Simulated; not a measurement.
CsSnBr3 (Pm-3m), computed twice by G0W0.

The structure is cubic, space group Pm-3m (No. 221). The conventional cell has a = 5.839 Å, b = 5.839 Å, c = 5.839 Å, α = 90.00°, β = 90.00°, γ = 90.00°. Nearest to Cs lie 12 Br at 4.13 Å. Nearest to Sn lie 6 Br at 2.92 Å. Nearest to Br lie 2 Sn at 2.92 Å and 4 Cs at 4.13 Å. Farther neighbours and most contacts between anions are not listed.

```xyz
5
Lattice="5.8390 0.0000 0.0000 0.0000 5.8390 0.0000 0.0000 0.0000 5.8390" Properties=species:S:1:pos:R:3 pbc="T T T"
Cs    0.0000    0.0000    0.0000
Sn    2.9195    2.9195    2.9195
Br    2.9195    0.0000    2.9195
Br    2.9195    2.9195    0.0000
Br    0.0000    2.9195    2.9195
```

The cell and positions are those that the Materials Project relaxed with its own functionals (PBE, PBE+U or r2SCAN), kept fixed. Spin-orbit coupling is left out unless a run names it.

The first (start PBE, 4×4×4 mesh, 452 empty bands, screening to 100 eV, hard PAW files; 1 × NVIDIA H100 80GB HBM3 (shared by 3 runs) with 4 threads of AMD EPYC 7R13 (Zen 3), shared host) gave, on its mesh: starting gap 0.50 eV, G0W0 gap 0.98 eV, RPA ε∞ (mean) 23.33, 40 s.

The second changes mesh from 4×4×4 to 6×6×6. What does it give?

It gave: starting gap 0.51 eV, G0W0 gap 1.00 eV, RPA ε∞ (mean) 11.45, 98 s. The G0W0 gap moves by +0.02 eV, +0.01 eV from the start and +0.02 eV from the correction. Σc changes by −0.28 eV at the valence top and +0.14 eV at the conduction bottom, and Σx − Vxc between them by −0.40 eV.

Limits: not at the basis limit; no spin-orbit coupling; coarse k mesh.

[Paths, hosts, dates, memory and timing lines, banners, echoed tables and standing remarks are left out of the program output.]

[Logs are printed without paths, hosts, clocks, repeated set-up lines and the standing remarks that a program may print on its own settings, such as how far it seeks lower states.]

[Runs of the session that timed out or met a known fault of the program may be left out.]

[Cells called generated may have been cut or substituted from an entry of the Crystallography Open Database or the Materials Project.]

[Hosts, paths, dates, database ids (printed as entryN), source tags and the programs' standing remarks are cut or masked in the printed files.]
